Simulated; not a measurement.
# Magnetic state of GdIn5Rh from several starts, part 2 of 2

Does GdIn5Rh prefer parallel or opposed moments?

Plane-wave spin-polarised DFT; first run at PBEsol with U = 6 eV on Gd f; each input names its own settings.

So far, largest site moment (μB): step 2 (order 1, typed as ferro +) 7.13.

In doubt: couplings from runs with rigid moments are approximate, which bears on exchange couplings and what follows from them.

### Step 3. Start 2: antiferro q=(1/2,1/2,0) +−

Level of this step: PBEsol with U = 6 eV on Gd f; plane-wave spin-polarised DFT, collinear, default PAW files, self-consistent single point.

Wavevectors q are in fractions of the reciprocal vectors of the first cell as typed.

Opposed moments come next; the k mesh has the same density, so that energies compare.

This order needs a doubled cell of 14 atoms.

The input, input.yaml:

```yaml
crystal:
  lattice:
    - [9.29170258, 0.0, 0.0]
    - [4.64585129, 4.64585129, 0.0]
    - [0.0, 0.0, 7.47232489]
  atoms:
    - { symbol: Gd, position: [0.0, 0.0, 0.0], spin: 7.0 }
    - { symbol: Gd, position: [0.5, 0.0, 0.0], spin: -7.0 }
    - { symbol: In, position: [0.75, 0.5, 0.30212564] }
    - { symbol: In, position: [0.25, 0.5, 0.30212564] }
    - { symbol: In, position: [0.75, 0.5, 0.69787436] }
    - { symbol: In, position: [0.25, 0.5, 0.69787436] }
    - { symbol: In, position: [0.25, 0.0, 0.30212564] }
    - { symbol: In, position: [0.75, 0.0, 0.30212564] }
    - { symbol: In, position: [0.25, 0.0, 0.69787436] }
    - { symbol: In, position: [0.75, 0.0, 0.69787436] }
    - { symbol: In, position: [0.0, 0.5, 0.0] }
    - { symbol: In, position: [0.5, 0.5, 0.0] }
    - { symbol: Rh, position: [0.0, 0.0, 0.5] }
    - { symbol: Rh, position: [0.5, 0.0, 0.5] }
magnetization:
  spin_polarized: true
kpoints:
  mp_grid: { grid: [4, 8, 6] }
hamiltonian:
  xc: pbesol
  hubbard: { sites: [{ species: Gd, l: f, u_eff: 6.0 }] }
scf:
  occupations: { method: fermi_dirac, width: 0.15 }
  lower_state_search: "off"
checkpoint:
  write: ground.run
  compress: false
  write_wavefunctions: false
  write_every: 100000
```

On the command line:

```console
dft run input.yaml --threads 8 --pin off --max-ram 15360MiB --backend cpu --events-out ev --progress --plain --runs-dir out
```

Numbers of over 12 decimals in the logs are rounded to 6 here.

What it wrote:

```text
[...]
Crystal: 14 atoms, lattice volume = 322.564 Å³
Basis set: ecut = 420 eV, 6325 PW (Γ)
Bands: 129, of which v1, the nominal top of the filled ones, is band 100 counted from 1 (99 counted from 0)
Symmetry: 16 space group operations
[...]
k-points: 36 of 192
[...]
Starting moments: Σ|m| = 14 μB on 2 of 14 sites
Starting magnetic order: antiferromagnet; a translation exchanges its spin sublattices: spin-degenerate at every k-point
[...]
SCF iter   1: F=—  HF=-86440.568458 eV  |F-HF|=—  |Δ(HF+E_count)|=         —  Δρ=2.93e-1 (↑2.93e-1 ↓2.93e-1)  dr2=2.03e3  dr2_m=4.29e1  M=0.000 μB ∫|m|=3.620 μB  β_m=0.30  ethr=3.10e-3  ⟨swp⟩=6.3  Hψ=17579  notcnv=0  defer=27
[...]
SCF iter  18: F=-86394.013089 eV  HF=-86394.013089 eV  |F-HF|=4.38e-8  |Δ(HF+E_count)|=   1.96e-8  Δρ=1.67e-6 (↑1.67e-6 ↓1.67e-6)  dr2=7.93e-8  dr2_m=6.13e-10  M=0.000 μB ∫|m|=14.772 μB  ethr=5.00e-11  ⟨swp⟩=9.8  Hψ=21131  notcnv=0
SCF 1, on 129 bands, converged in 18 iterations: F = -86394.013089 eV; the run's SCF on all bands comes behind
[...]
SCF converged after 18 iterations
Magnetization: 0.0000 μB (100.0000 up, 100.0000 down)
Absolute magnetization: 14.7819 μB (∫|ρ↑−ρ↓|, with the PAW one-centre terms)
[...]
Per-site moments (μB) at R_I (Å): [(7.147563, 1.336185), (-7.147563, 1.336185), (1.1310804750610887e-16, 1.135851), (9.382496151006416e-17, 1.135851), (2.8387125998016023e-16, 1.135851), (-1.494466171331725e-16, 1.135851), (3.377253729789098e-18, 1.135851), (6.389430319553403e-17, 1.135851), (1.9510760513064485e-16, 1.135851), (1.480257590282372e-16, 1.135851), (1.6268503185971124e-15, 1.336185), (-1.6268503185971124e-15, 1.336185), (0.010488, 1.135851), (-0.010488, 1.135851)]
Free energy (F): -86394.013089 eV
[...]
Internal energy: -86393.644238 eV  (E = F + TS)
E sigma→0 (E₀):  -86393.828664 eV
Entropy (-TS):   -0.368851 eV (-26.346 meV/atom)
Fermi energy:    12.804563 eV
[...]
--- Band table (eV; the first three rows and the last of 72) ---
  k-point 0 ↑: bands = [... 96 lower, 11.1228, 11.5064, 11.5064, 12.0514, 13.0702, 13.3958, 13.3958, 14.0263, ... 25 higher]
  k-point 1 ↑: bands = [... 96 lower, 11.1116, 11.5946, 11.5946, 12.3462, 13.0820, 13.1378, 13.2375, 13.2375, ... 25 higher]
  k-point 2 ↑: bands = [... 96 lower, 11.3629, 11.8180, 11.8180, 12.0636, 12.7767, 13.0083, 13.0083, 13.3546, ... 25 higher]
  k-point 35 ↓: bands = [... 96 lower, 11.6117, 12.3493, 12.3535, 13.1796, 13.2705, 13.3052, 13.5287, 13.7098, ... 25 higher]
Bands: 132, of which v1, the nominal top of the filled ones, is band 100 counted from 1 (99 counted from 0)
[...]
SCF iter   3: F=-86394.013089 eV  HF=-86394.013089 eV  |F-HF|=1.06e-8  |Δ(HF+E_count)|=  1.46e-11  Δρ=7.09e-7 (↑7.09e-7 ↓7.09e-7)  dr2=1.85e-8  dr2_m=2.94e-11  M=0.000 μB ∫|m|=14.772 μB  ethr=2.56e-11  ⟨swp⟩=1.0  Hψ=12137  notcnv=0
SCF 2 converged in 3 iterations: F = -86394.013089 eV  dr2 = 1.85e-8
SCF converged after 21 iterations (18 of them on 129 bands)
Magnetization: 0.0000 μB (100.0000 up, 100.0000 down)
Absolute magnetization: 14.7819 μB (∫|ρ↑−ρ↓|, with the PAW one-centre terms)
[...]
Per-site moments (μB) at R_I (Å): [(7.147565, 1.336185), (-7.147565, 1.336185), (-2.4193438646922466e-16, 1.135851), (2.9329422428788506e-16, 1.135851), (2.732658332089228e-16, 1.135851), (-1.6188159665533282e-16, 1.135851), (3.9331157455341115e-17, 1.135851), (1.0007138593968714e-16, 1.135851), (-6.455543089221871e-17, 1.135851), (9.692311543589699e-17, 1.135851), (-3.471265649867485e-16, 1.336185), (3.471265649867485e-16, 1.336185), (0.010487, 1.135851), (-0.010487, 1.135851)]
Free energy (F): -86394.013089 eV
[...]
Internal energy: -86393.644238 eV  (E = F + TS)
E sigma→0 (E₀):  -86393.828663 eV
Entropy (-TS):   -0.368851 eV (-26.347 meV/atom)
Fermi energy:    12.804571 eV
[...]
--- Band table (eV; the first three rows and the last of 72) ---
  k-point 0 ↑: bands = [... 96 lower, 11.1228, 11.5064, 11.5064, 12.0514, 13.0702, 13.3958, 13.3958, 14.0263, ... 28 higher]
  k-point 1 ↑: bands = [... 96 lower, 11.1116, 11.5946, 11.5946, 12.3462, 13.0820, 13.1377, 13.2375, 13.2375, ... 28 higher]
  k-point 2 ↑: bands = [... 96 lower, 11.3629, 11.8180, 11.8180, 12.0636, 12.7767, 13.0083, 13.0083, 13.3546, ... 28 higher]
  k-point 35 ↓: bands = [... 96 lower, 11.6117, 12.3493, 12.3535, 13.1796, 13.2705, 13.3052, 13.5287, 13.7098, ... 28 higher]
Occupation matrices written to <dir>
```

Elapsed: 38 s, on 8 threads of Arm Neoverse V2, shared host; peak memory 3.7 GiB; 4.9 min of CPU time.

Site moment by atom:

| atom | site moment (μB) |
| --- | --- |
| Gd1 | 7.15 |
| Gd2 | -7.15 |
| In3 | 0.00 |
| In4 | 0.00 |
| In5 | 0.00 |
| In6 | 0.00 |
| In7 | 0.00 |
| In8 | 0.00 |
| In9 | 0.00 |
| In10 | 0.00 |
| In11 | 0.00 |
| In12 | 0.00 |
| Rh13 | 0.01 |
| Rh14 | -0.01 |

The run ends antiferromagnetic, with moments up to 7.15 μB, 0.641 meV an atom below the first run in free energy.

### Step 4. Start 3: antiferro q=(0,1/2,0) +−

A self-consistent run from these starting moments shows which magnetic state they lead to.

This order needs a doubled cell of 14 atoms.

This run holds the same structure in another cell (a 9.292 → 4.646 Å, b 6.570 → 9.292 Å, γ 45.0 → 90.0°).

input.yaml, the sections that differ from step 3:

```yaml
crystal:
  lattice:
    - [4.64585129, 0.0, 0.0]
    - [0.0, 9.29170258, 0.0]
    - [0.0, 0.0, 7.47232489]
  atoms:
    - { symbol: Gd, position: [0.0, 0.0, 0.0], spin: 7.0 }
    - { symbol: Gd, position: [0.0, 0.5, 0.0], spin: -7.0 }
    - { symbol: In, position: [0.0, 0.25, 0.30212564] }
    - { symbol: In, position: [0.0, 0.75, 0.30212564] }
    - { symbol: In, position: [0.0, 0.25, 0.69787436] }
    - { symbol: In, position: [0.0, 0.75, 0.69787436] }
    - { symbol: In, position: [0.5, 0.0, 0.30212564] }
    - { symbol: In, position: [0.5, 0.5, 0.30212564] }
    - { symbol: In, position: [0.5, 0.0, 0.69787436] }
    - { symbol: In, position: [0.5, 0.5, 0.69787436] }
    - { symbol: In, position: [0.5, 0.25, 0.0] }
    - { symbol: In, position: [0.5, 0.75, 0.0] }
    - { symbol: Rh, position: [0.0, 0.0, 0.5] }
    - { symbol: Rh, position: [0.0, 0.5, 0.5] }
kpoints:
  mp_grid: { grid: [8, 4, 6] }
# magnetization, hamiltonian, scf, checkpoint: as in step 3
```

What it wrote:

```text
[...]
Crystal: 14 atoms, lattice volume = 322.564 Å³
Basis set: ecut = 420 eV, 6333 PW (Γ)
Bands: 129, of which v1, the nominal top of the filled ones, is band 100 counted from 1 (99 counted from 0)
Symmetry: 8 space group operations
[...]
k-points: 60 of 192
[...]
Starting moments: Σ|m| = 14 μB on 2 of 14 sites
[...]
k-point 1 ↑: bands = [... 96 lower, 12.3452, 12.9366, 13.0817, 13.2265, 13.2522, 13.5860, 14.2924, 14.5490, ... 28 higher]
  k-point 2 ↑: bands = [... 96 lower, 12.0640, 12.5233, 12.7740, 13.0004, 13.0108, 13.2226, 13.6655, 14.1199, ... 28 higher]
  k-point 59 ↓: bands = [... 96 lower, 11.3289, 11.4027, 11.4518, 12.2670, 12.3833, 13.0895, 13.1814, 13.5714, ... 28 higher]
Occupation matrices written to <dir>
[key lines of the parts left out:]
SCF converged after 21 iterations (18 of them on 129 bands)
Magnetization: 0.0000 μB (100.0000 up, 100.0000 down)
Free energy (F): -86394.020454 eV
Fermi energy:    12.804397 eV
```

Run time: 59 s. Hardware: 8 threads; peak memory 4.8 GiB.

Site moment by atom:

| atom | site moment (μB) |
| --- | --- |
| Gd1 | 7.15 |
| Gd2 | -7.15 |
| In3 | 0.00 |
| In4 | 0.00 |
| In5 | 0.00 |
| In6 | 0.00 |
| In7 | -0.01 |
| In8 | 0.01 |
| In9 | -0.01 |
| In10 | 0.01 |
| In11 | 0.00 |
| In12 | 0.00 |
| Rh13 | 0.01 |
| Rh14 | -0.01 |

The run ends antiferromagnetic, with moments up to 7.15 μB, 1.17 meV an atom below the first run in free energy.

### Step 5. Ranking

Lowest of the starts tried; no proof of the ground state. Ranking, by row:

| typed order | final state | order kept | energy over the lowest (meV an atom) | energy (meV a magnetic atom) | largest moment (μB) | net moment (μB a cell) | atoms |
| --- | --- | --- | --- | --- | --- | --- | --- |
| antiferro q=(0,1/2,0) +- | antiferromagnetic | yes | 0 | 0 | 7.155 | 0 | 14 |
| antiferro q=(1/2,1/2,0) +- | antiferromagnetic | yes | 0.526 | 3.683 | 7.148 | 0 | 14 |
| ferro + | ferromagnetic | yes | 1.167 | 8.171 | 7.127 | 7.118 | 7 |

### Step 6. Do the couplings give these energies?

Couplings from a run on the lowest state (rigid moments), for some of the shells:

| pair | distance (Å) | mean J (meV) | range within the shell (meV) |
| --- | --- | --- | --- |
| Gd–Gd | 4.65 | -0.638 | 0.12 |
| Gd–Gd | 6.57 | -0.687 | 0 |
| Gd–Gd | 7.47 | -0.312 | 0 |
| Gd–Gd | 8.80 | 0.00741 | 0 |
| Gd–Gd | 9.29 | 0.0179 | 0 |
| Gd–Gd | 9.95 | 0.0180 | 0 |

With E = −Σ J e·e over ordered pairs, summed pair by pair out to 10.39 Å, the orders cost (meV a magnetic atom):

| typed order | self-consistent | from the couplings |
| --- | --- | --- |
| antiferro q=(0,1/2,0) +- | 0.0 | 0.0 |
| antiferro q=(1/2,1/2,0) +- | 3.7 | 3.1 |
| ferro + | 8.2 | 7.9 |

### Step 7. Summary of results

| Quantity | Value |
| --- | --- |
| lowest state found | antiferromagnetic (typed antiferro q=(0,1/2,0) +−) |
| largest site moment in that state | 7.15 μB |
| net moment a cell in that state | 0 μB |
| next state | antiferromagnetic, 3.68 meV a magnetic atom higher |

What this shows: Of the runs that finished, the antiferromagnetic state from the start «antiferro q=(0,1/2,0) +−» lies lowest, with moments up to 7.15 μB, 3.7 meV a magnetic atom below the next, another antiferromagnetic state. The moments on Gd change by no more than 1 % between the orders, so they keep their size. A coupling run on the lowest state with moments reads a negative rotation (-5.6 meV a cell at q = (0.00, 0.00, -0.50) of its cell, a point of a coarse mesh), so another order, collinear or not, may lie lower; for orders in the ranking the self-consistent energies outweigh this reading. The couplings rank the orders as the self-consistent runs do; the largest miss is 0.615 meV, on an order at 3.68 meV.

Caveats: Only free energies at a smearing of 0.15 eV are compared; with states at the Fermi level the differences shift at zero width. Only the starts of this study were tried; further patterns, canted and longer-period orders are not in the ranking. The cell is a computed entry of a database, at its computed volume; whether it is the phase that this substance takes at low temperature was not checked, so the results belong to this structure alone. The program's own search for lower states was off in the run that this rests on. The 4f shell is half filled, so it carries no orbital moment to first order.

[Logs and program files are shortened in this print: banners, set-up blocks, solver, clock and traceback lines can be left out without a mark of their own.]

[Logs are printed without paths, hosts, clocks, repeated set-up lines and the standing remarks that a program may print on its own settings, such as how far it seeks lower states.]

[Hosts, paths, dates, database ids (printed as entryN), source tags and the programs' standing remarks are cut or masked in the printed files.]

[Where a cell is said to come from a database of computed structures, the database is the Materials Project.]
